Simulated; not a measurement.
# Charge state 0 of F_O in Al2O3 (R-3c)

One charge state (0) of a substitutional impurity in Al2O3 (R-3c), run in a cell of 80 host atoms with 1 O taken out and 1 F put in.

Program: an electronic-structure code. Level of theory: plane-wave PAW DFT, PBEsol; relaxation and single points of a defect supercell. Results are calculated unless marked as measured.

### Step 1. The starting structure

The cell holds 80 atoms: 32 Al, 47 O and 1 F. Its edges and angles: a = 10.280 Å, b = 10.280 Å, c = 10.280 Å, α = 55.3°, β = 55.3°, γ = 55.3°. It derives from Al2O3 (space group R-3c). Nearest the centre at fractional (0.625, 0.278, 0.472): F49 at 0.00 Å, Al2 at 1.86 Å, Al41 at 1.86 Å, Al53 at 1.97 Å, Al54 at 1.97 Å, O16 at 2.53 Å, O80 at 2.53 Å, O18 at 2.62 Å.

Coordinates:

```xyz
80
Lattice="4.7739 2.7562 8.6765 -4.7739 2.7562 8.6765 0.0000 -5.5124 8.6765" Properties=species:S:1:pos:R:3 pbc="T T T"
Al    0.0000    0.0000    8.4326
Al    0.0000    0.0000   11.0896
Al    0.0000    0.0000    1.9252
Al    0.0000    0.0000    4.5822
O     0.9268   -1.3781    5.4228
O     1.6569    0.1136    7.5920
O    -1.6569   -0.1136    5.4228
O     0.7301    1.4917    5.4228
O    -0.7301   -1.4917    7.5920
O    -0.9268    1.3781    7.5920
Al    0.0000   -2.7562   12.7708
Al    0.0000   -2.7562   15.4279
Al    0.0000   -2.7562    6.2634
Al    0.0000   -2.7562    8.9205
O     0.9268   -4.1343    9.7611
O     1.6569   -2.6426   11.9302
O    -1.6569   -2.8698    9.7611
O     0.7301   -1.2645    9.7611
O    -0.7301   -4.2479   11.9302
O    -0.9268   -1.3781   11.9302
Al   -2.3869    1.3781   12.7708
Al   -2.3869    1.3781   15.4279
Al   -2.3869    1.3781    6.2634
Al   -2.3869    1.3781    8.9205
O    -1.4601    0.0000    9.7611
O    -0.7301    1.4917   11.9302
O    -4.0438    1.2645    9.7611
O    -1.6569    2.8698    9.7611
O    -3.1170   -0.1136   11.9302
O    -3.3137    2.7562   11.9302
Al   -2.3869   -1.3781   17.1091
Al   -2.3869   -1.3781   19.7662
Al   -2.3869   -1.3781   10.6017
Al   -2.3869   -1.3781   13.2588
O    -1.4601   -2.7562   14.0994
O    -0.7301   -1.2645   16.2685
O    -4.0438   -1.4917   14.0994
O    -1.6569    0.1136   14.0994
O    -3.1170   -2.8698   16.2685
O    -3.3137    0.0000   16.2685
Al    2.3869    1.3781   12.7708
Al    2.3869    1.3781   15.4279
Al    2.3869    1.3781    6.2634
Al    2.3869    1.3781    8.9205
O     3.3137    0.0000    9.7611
O     4.0438    1.4917   11.9302
O     0.7301    1.2645    9.7611
O     3.1170    2.8698    9.7611
F     1.6569   -0.1136   11.9302
O     1.4601    2.7562   11.9302
Al    2.3869   -1.3781   17.1091
Al    2.3869   -1.3781   19.7662
Al    2.3869   -1.3781   10.6017
Al    2.3869   -1.3781   13.2588
O     3.3137   -2.7562   14.0994
O     4.0438   -1.2645   16.2685
O     0.7301   -1.4917   14.0994
O     3.1170    0.1136   14.0994
O     1.6569   -2.8698   16.2685
O     1.4601    0.0000   16.2685
Al    0.0000    2.7562   17.1091
Al    0.0000    2.7562   19.7662
Al    0.0000    2.7562   10.6017
Al    0.0000    2.7562   13.2588
O     0.9268    1.3781   14.0994
O     1.6569    2.8698   16.2685
O    -1.6569    2.6426   14.0994
O     0.7301    4.2479   14.0994
O    -0.7301    1.2645   16.2685
O    -0.9268    4.1343   16.2685
Al    0.0000    0.0000   21.4474
Al    0.0000    0.0000   24.1045
Al    0.0000    0.0000   14.9400
Al    0.0000    0.0000   17.5970
O     0.9268   -1.3781   18.4376
O     1.6569    0.1136   20.6068
O    -1.6569   -0.1136   18.4376
O     0.7301    1.4917   18.4376
O    -0.7301   -1.4917   20.6068
O    -0.9268    1.3781   20.6068
```

Known beforehand: the electronic dielectric constant, (3.30, 3.30, 3.26), and the static one, (9.72, 9.72, 11.81), computed on the host (DFPT, PBEsol).

The cell's shortest repeat is 9.5 Å.

Spin is on, and the cell's moment is fixed at 1 μB.

### Step 2. Relaxation, PBEsol

The atoms start from small random displacements, which break the site symmetry. Forces are taken at one point at (¼, ¼, ¼). The electron count is odd, so at least one spin is unpaired; this run locks the moment at 1 μB.

Contents of q0_M1.relax/input.yaml:

```yaml
crystal:
  lattice:
    - [2.38693371, 1.37809682, 4.33826903]
    - [-2.38693371, 1.37809682, 4.33826903]
    - [0.0, -2.75619364, 4.33826903]
  atoms:
    - { symbol: Al, position: [0.64792089, 0.64792089, 0.64792089] }
    - { symbol: Al, position: [0.85207911, 0.85207911, 0.85207911] }
    - { symbol: Al, position: [0.14792089, 0.14792089, 0.14792089] }
    - { symbol: Al, position: [0.35207911, 0.35207911, 0.35207911] }
    - { symbol: O, position: [0.44414023, 0.05585977, 0.75] }
    - { symbol: O, position: [0.94414023, 0.25, 0.55585977] }
    - { symbol: O, position: [0.05585977, 0.75, 0.44414023] }
    - { symbol: O, position: [0.75, 0.44414023, 0.05585977] }
    - { symbol: O, position: [0.25, 0.55585977, 0.94414023] }
    - { symbol: O, position: [0.55585977, 0.94414023, 0.25] }
  supercell: [2, 2, 2]
  defects: [{ substitution: { at: 48, symbol: F } }]
basis:
  ecutwfc: 420
  xc_grid: 2
hamiltonian:
  xc: pbesol
kpoints:
  mp_grid: { grid: [1, 1, 1], shift: [0.25, 0.25, 0.25] }
magnetization:
  spin_polarized: true
  initial_magnetization: 1
  spin_locking: { lock_magnetization: hard }
scf:
  occupations: { method: fixed }
  max_iter: 60
output:
  forces: true
  charged_corrections: { epsilon: [3.3, 3.3, 3.26], static_epsilon: [9.72, 9.72, 11.81] }
relax:
  f_tol: 0.01
  max_steps: 80
  random_displacement: { seed: 926 }
checkpoint:
  write: "../q0_M1.relax.run"
  compress: false
  write_wavefunctions: true
  write_every: 100000
```

Started as:

```
dft run input.yaml --threads 2 --pin off --max-ram 3768MiB --backend cpu --events-out ev --progress --plain --runs-dir out
```

Numbers of over 12 decimals in the logs are rounded to 6 here.

Log:

```text
[... repeated set-up lines and file paths are left out, and long positions are rounded to six places ...]
Engine: dft, aarch64-unknown-linux-gnu
Pseudopotentials: kind: paw
Pseudopotential: Al, paw, valence charge 3, recommended cutoff 420 eV (normal), Al.paw
Pseudopotential: O, paw, valence charge 6, recommended cutoff 420 eV (normal), O.paw
Pseudopotential: F, paw, valence charge 7, recommended cutoff 420 eV (normal), F.paw
Functional definition: PBEsol
  exchange = pbesol_x
  correlation = pbesol_c
Crystal: 80 atoms, lattice volume = 684.980 Å³
Basis set: ecut = 420 eV, 13367 PW (Γ), exchange–correlation on 144×144×144 points (8 copies of the dense FFT grid, shifted against one another)
Bands: 273, of which v1, the nominal top of the filled ones, is band 193 counted from 1 (192 counted from 0)
Symmetry: 1 space group operations
k-points: 1
Non-local potential: Al, projectors of the file, l = 0: 2, l = 1: 2, l = 2: 1
Non-local potential: O, projectors of the file, l = 0: 2, l = 1: 2, l = 2: 1
Non-local potential: F, projectors of the file, l = 0: 2, l = 1: 2, l = 2: 1
PAW form: soft (Blöchl's): semilocal exchange-correlation on the pseudo side does not see the compensation charge
PAW frozen core: Al, regenerated for the run's functional, and the local potential with it (the file was generated under x = pbe(κ = 0.804, μ = 0.219515), c = pbe(β = 0.066725))
PAW frozen core: O, regenerated for the run's functional, and the local potential with it (the file was generated under x = pbe(κ = 0.804, μ = 0.219515), c = pbe(β = 0.066725))
PAW frozen core: F, regenerated for the run's functional, and the local potential with it (the file was generated under x = pbe(κ = 0.804, μ = 0.219515), c = pbe(β = 0.066725))
PAW one-centre angular grid: Al, 110 points (default); XC on 64 Gauss nodes
PAW one-centre angular grid: O, 110 points (default); XC on 64 Gauss nodes
PAW one-centre angular grid: F, 110 points (default); XC on 64 Gauss nodes
Initial density: superposition of atomic densities (chi_scale 0.1, normalization cell, long waves kept (reshape's long-wave potential 0.29 eV rms))
Starting moments: Σ|m| = 1 μB on 80 of 80 sites
Initial wavefunctions: pseudopotential atomic-orbital guess
Functional: x = pbesol(κ = 0.804, μ = 0.123457), c = pbesol(β = 0.046)
SCF iter   1: F=—  HF=-44095.209691 eV  |F-HF|=—  |Δ(HF+E_count)|=         —  Δρ=6.22e-2 (↑6.17e-2 ↓6.22e-2)  dr2=1.12e2  dr2_m=2.82e-3  M=1.000 μB ∫|m|=1.000 μB  β_m=0.30  ethr=3.10e-3  ⟨swp⟩=5.0  Hψ=1662  notcnv=0  defer=156
preconditioner: auto → Resta (q_TF=auto, 2.478 Å⁻¹)  ε∞=3.3  [insulator: Δε(μ)=1.421 eV  Ē_g=18.347 eV  n_scr=174 (ndim 8)  ℏωp=27.8 eV  f_vac=0.000  ε∞_Penn≈3.3]
spin=Collinear: Resta preconditioning applied to the charge; magnetization (m = ρ↑ − ρ↓) channel mixes plain (no charge-response kernel on spin).
SCF iter   2: F=—  HF=-44069.644084 eV  |F-HF|=—  |Δ(HF+E_count)|=    2.56e1  Δρ=2.94e-2 (↑2.87e-2 ↓2.94e-2)  dr2=2.76e1  dr2_m=1.55e-3  M=1.000 μB ∫|m|=1.002 μB  β_m=0.42  ethr=3.10e-3  ⟨swp⟩=3.5  Hψ=966  notcnv=0  defer=156
SCF iter   3: F=—  HF=-44061.893240 eV  |F-HF|=—  |Δ(HF+E_count)|=    7.75e0  Δρ=1.34e-2 (↑1.32e-2 ↓1.34e-2)  dr2=2.92e0  dr2_m=3.05e-3  M=1.000 μB ∫|m|=1.011 μB  β_m=0.64  ethr=3.10e-3  ⟨swp⟩=3.0  Hψ=856  notcnv=0  defer=156
SCF iter   4: F=—  HF=-44061.243315 eV  |F-HF|=—  |Δ(HF+E_count)|=   6.50e-1  Δρ=4.50e-3 (↑4.50e-3 ↓4.15e-3)  dr2=2.99e-1  dr2_m=2.60e-3  M=1.000 μB ∫|m|=1.026 μB  β_m=0.58  ethr=7.58e-4  ⟨swp⟩=3.5  Hψ=1154  notcnv=0  defer=157
SCF iter   5: F=—  HF=-44061.179948 eV  |F-HF|=—  |Δ(HF+E_count)|=   6.34e-2  Δρ=9.06e-4 (↑9.06e-4 ↓8.26e-4)  dr2=1.67e-2  dr2_m=4.90e-4  M=1.000 μB ∫|m|=1.031 μB  β_m=0.73  ethr=7.77e-5  ⟨swp⟩=3.0  Hψ=871  notcnv=0  defer=157
SCF iter   6: F=—  HF=-44061.183819 eV  |F-HF|=—  |Δ(HF+E_count)|=   3.87e-3  Δρ=2.88e-4 (↑2.88e-4 ↓2.40e-4)  dr2=1.08e-3  dr2_m=1.45e-5  M=1.000 μB ∫|m|=1.033 μB  β_m=0.83  ethr=4.35e-6  ⟨swp⟩=3.5  Hψ=790  notcnv=0  defer=157
SCF iter   7: F=—  HF=-44061.184606 eV  |F-HF|=—  |Δ(HF+E_count)|=   7.87e-4  Δρ=1.26e-4 (↑1.24e-4 ↓1.26e-4)  dr2=3.31e-4  dr2_m=7.26e-7  M=1.000 μB ∫|m|=1.034 μB  β_m=0.74  ethr=2.82e-7  ⟨swp⟩=2.0  Hψ=935  notcnv=0  defer=157
SCF iter   8: F=—  HF=-44061.184569 eV  |F-HF|=—  |Δ(HF+E_count)|=   3.73e-5  Δρ=3.37e-5 (↑3.30e-5 ↓3.37e-5)  dr2=2.55e-5  dr2_m=2.32e-7  M=1.000 μB ∫|m|=1.034 μB  β_m=0.79  ethr=8.60e-8  ⟨swp⟩=2.0  Hψ=765  notcnv=0  defer=157
SCF iter   9: F=—  HF=-44061.184574 eV  |F-HF|=—  |Δ(HF+E_count)|=   4.96e-6  Δρ=7.73e-6 (↑7.73e-6 ↓7.42e-6)  dr2=1.61e-6  dr2_m=2.79e-8  M=1.000 μB ∫|m|=1.034 μB  β_m=0.85  ethr=6.49e-10  ⟨swp⟩=2.5  Hψ=1640  notcnv=0
SCF iter  10: F=-44061.184574 eV  HF=-44061.184574 eV  |F-HF|=3.60e-7  |Δ(HF+E_count)|=   3.24e-7  Δρ=4.82e-6 (↑4.82e-6 ↓4.75e-6)  dr2=4.49e-7  dr2_m=6.22e-10  M=1.000 μB ∫|m|=1.034 μB  ethr=4.19e-10  ⟨swp⟩=3.0  Hψ=1226  notcnv=0
SCF 1 converged in 10 iterations: F = -44061.184574 eV  dr2 = 4.49e-7
  greatest PAW one-centre occupation: 0.946 electrons in one spin orbital (limit 2), on the F atom at site 48 (counted from 0), in its partial waves of l = 0
relax step   1: F+E_penalty+E_count = -44061.18457361 eV  Δ(F+E_penalty+E_count) = +0.000e0 eV  max|allowed force component| = 4.056e0 eV/Å  Δτ_max = 0.0000 Å  (10 SCF iters, dr2 threshold 2.50e-6 eV, accepted)
[... the SCF cycles and remarks between the steps are left out from here to the last step ...]
relax step   2: F+E_penalty+E_count = -44064.19693469 eV  Δ(F+E_penalty+E_count) = -3.012e0 eV  max|allowed force component| = 2.539e0 eV/Å  Δτ_max = 0.0789 Å  (5 SCF iters, dr2 threshold 1.00e-4 eV, accepted)
relax step   3: F+E_penalty+E_count = -44066.08984883 eV  Δ(F+E_penalty+E_count) = -1.893e0 eV  max|allowed force component| = 1.823e-1 eV/Å  Δτ_max = 0.1775 Å  (6 SCF iters, dr2 threshold 1.00e-4 eV, accepted)
relax step   4: F+E_penalty+E_count = -44066.10383393 eV  Δ(F+E_penalty+E_count) = -1.399e-2 eV  max|allowed force component| = 4.970e-2 eV/Å  Δτ_max = 0.0299 Å  (5 SCF iters, dr2 threshold 2.08e-6 eV, accepted)
relax step   5: F+E_penalty+E_count = -44066.10438858 eV  Δ(F+E_penalty+E_count) = -5.546e-4 eV  max|allowed force component| = 4.820e-3 eV/Å  Δτ_max = 0.0093 Å  (5 SCF iters, dr2 threshold 1.54e-7 eV, accepted)
iter 1 solved again at ethr=7.84e-12 eV; its pass at ethr=3.10e-3 eV (dr2=3.02e-8 eV) is discarded
SCF iter   1: F=—  HF=-44066.104389 eV  |F-HF|=—  |Δ(HF+E_count)|=         —  Δρ=1.27e-6 (↑1.27e-6 ↓1.19e-6)  dr2=3.01e-8  dr2_m=1.50e-10  M=1.000 μB ∫|m|=1.021 μB  β_m=0.30  ethr=7.84e-12  ⟨swp⟩=1.0  Hψ=1242  notcnv=0  defer=148
SCF iter   2: F=-44066.104389 eV  HF=-44066.104389 eV  |F-HF|=1.84e-9  |Δ(HF+E_count)|=   3.75e-9  Δρ=6.93e-7 (↑6.93e-7 ↓6.67e-7)  dr2=1.01e-8  dr2_m=9.00e-11  M=1.000 μB ∫|m|=1.021 μB  ethr=7.81e-12  ⟨swp⟩=2.0  Hψ=939  notcnv=0
SCF 6 converged in 2 iterations: F = -44066.104389 eV  dr2 = 1.01e-8
relax step   6: F+E_penalty+E_count = -44066.10438859 eV  Δ(F+E_penalty+E_count) = -1.059e-8 eV  max|allowed force component| = 4.813e-3 eV/Å  Δτ_max = 0.0000 Å  (2 SCF iters, accepted)
NSCF: frozen V_eff on 1 k-points
the band table was solved once a step of the walk had ended and its energy, with any forces and stress, was formed, with the checks that follow a solve (2837 applications of the Hamiltonian). They found nothing against the state; [...]
SCF converged after 2 iterations
Magnetization: 1.0000 μB (193.0000 up, 192.0000 down)
Absolute magnetization: 1.0208 μB (∫|ρ↑−ρ↓|, with the PAW one-centre terms)
Spin contamination: 0.0001 ħ² per cell (⟨S²⟩ above its minimum at these occupations)
Per-site moments (μB) at R_I (Å): [(0.00378856, 0.761640), (0.00683955, 0.759549), (0.00358997, 0.766006), [... 77 left out ...]
Free energy (F): -44066.104389 eV
Harris-Foulkes:  -44066.104389 eV  (|F-HF|=1.84e-9)
Internal energy: -44066.104389 eV  (E = F + TS)
E sigma→0 (E₀):  -44066.104389 eV
Fermi energy:    13.684345 (↑ 13.684345, ↓ 7.491545) eV
--- Per-component energies (eV) ---
  E_band       = 447.648717
  E_kinetic    = 9465.444512
  E_local      = -16062.612271  (includes V_loc(G=0)·N_el)
  E_nonlocal   = 2639.600923
  E_hartree    = 5926.461911
  E_xc         = -4855.940356
  E_vxc        = -5553.209111  (∫ρ·V_xc dr)
  E_paw        = -21935.454694  (= ΣΔE_a)
  E_vpaw       = -1894.619532  (= ΣTr[D̂ρ^β])
  E_aug_tail   = 0.120429  (compensation charges beyond the density's cutoff)
  E_ewald      = -19246.038266
  E_core_change = 2.313423  (= ΣΔE_core)
  E_smearing   = -0.000000  (= −TS)
  E_closure    = 0.000000  (closes the sum)
  Σ components = -44066.104389   (vs F -44066.104389, Δ=0.00e0)
--- Forces (eV/Å), atoms counted from 1 ---
  atom   1  Al     0.00022965     0.00120772     0.00142888
  atom   2  Al    -0.00311204     0.00160525    -0.00133864
  [... 13 atoms left out ...]
  atom  16  O      0.00063863     0.00481276     0.00078937
  [... 1 atom left out ...]
  atom  18  O      0.00256322    -0.00078382     0.00168976
  [... 22 atoms left out ...]
  atom  41  Al    -0.00037880     0.00374689     0.00105077
  [... 7 atoms left out ...]
  atom  49  F      0.00168375    -0.00157785     0.00060356
  [... 3 atoms left out ...]
  atom  53  Al    -0.00135930     0.00147644     0.00290459
  atom  54  Al    -0.00049585     0.00170078    -0.00470179
  [... 3 atoms left out ...]
  atom  58  O     -0.00118418    -0.00238229    -0.00254173
  [... 6 atoms left out ...]
  atom  65  O     -0.00095257    -0.00093313     0.00116603
  [... 14 atoms left out ...]
  atom  80  O     -0.00454129     0.00163853     0.00003320
  max |Σ_I F_I| component: 7.86e-6 eV/Å
--- Band table (eV) ---
  k-point 0 ↑: bands = ["-16.3807", "-11.4787", "-10.9738", "-10.5844", [... 265 left out ...] "20.5084", "20.5531", "20.6552", "20.6707"]
  k-point 0 ↓: bands = ["-16.3566", "-11.4635", "-10.9585", "-10.5698", [... 265 left out ...] "20.5453", "20.5894", "20.6900", "20.7085"]
--- Relaxed structure (6 steps of the walk, 6 accepted, 0 SCFs on fresh bases) ---
  F+E_penalty+E_count = -44066.10438859 eV   max|allowed force component| = 4.813e-3 eV/Å
  atoms:
    - { symbol: Al, position: [0.323884, 0.323052, 0.321030] }
    - { symbol: Al, position: [0.412861, 0.436314, 0.420212] }
    [... 13 atoms left out ...]
    - { symbol: O, position: [0.476698, 0.127078, 0.770552] }
    [... 1 atom left out ...]
    - { symbol: O, position: [0.377816, 0.223456, 0.526168] }
    [... 22 atoms left out ...]
    - { symbol: Al, position: [0.839167, 0.329061, 0.312966] }
    [... 7 atoms left out ...]
    - { symbol: F, position: [0.626003, 0.291837, 0.457445] }
    [... 3 atoms left out ...]
    - { symbol: Al, position: [0.570692, 0.063055, 0.579555] }
    - { symbol: Al, position: [0.681345, 0.169728, 0.686240] }
    [... 3 atoms left out ...]
    - { symbol: O, position: [0.874217, 0.223109, 0.525827] }
    [... 6 atoms left out ...]
    - { symbol: O, position: [0.725066, 0.527265, 0.372556] }
    [... 14 atoms left out ...]
    - { symbol: O, position: [0.775333, 0.978731, 0.622202] }
```

Run time: 2.6 min. Hardware: 2 threads of Arm Neoverse V2, shared host; peak memory 2.3 GiB; 5.2 min of CPU time.

The steps of the relaxation:

```csv
step,energy less that of the first step (eV),largest force component (eV/Å)
1,0.0000,4.0564
2,-3.0124,2.5389
3,-4.9053,0.1823
4,-4.9193,0.0497
5,-4.9198,0.0048
6,-4.9198,0.0048
```

The atoms that moved most (Å, from the sites as typed, ahead of the random displacement, the mean shift of all atoms taken out):

```csv
atom,dx,dy,dz,length
Al2,-0.115,0.014,-0.078,0.140
Al41,0.045,0.106,0.078,0.140
F49,-0.064,0.111,0.000,0.129
Al54,0.053,-0.069,0.077,0.116
Al53,0.034,-0.080,-0.077,0.116
O80,-0.047,0.016,0.008,0.050
O16,0.009,0.049,-0.008,0.050
O55,0.024,-0.038,0.019,0.049
```

The largest force component ends at 0.0048 eV/Å, within the tolerance of 0.01 eV/Å. The energy fell by 4.92 eV, counted from the randomly displaced start.

Neighbours of F49 at the end:

```csv
atom,distance (Å)
Al2,1.939
Al41,1.939
Al53,2.187
Al54,2.187
O16,2.593
O80,2.593
O18,2.632
O58,2.632
O47,2.654
O65,2.654
```

[end of part 1 of 2]

[Logs are printed without paths, hosts, clocks, repeated set-up lines and the standing remarks that a program may print on its own settings, such as how far it seeks lower states.]

[Hosts, paths, dates, database ids (printed as entryN), source tags and the programs' standing remarks are cut or masked in the printed files.]

[A defect's name tells the site on which it was built; relaxed atoms can leave that site.]

[For some hosts the program warned that the k-mesh of the response run may be too coarse for force constants and the static dielectric constant; such warnings are not shown here.]
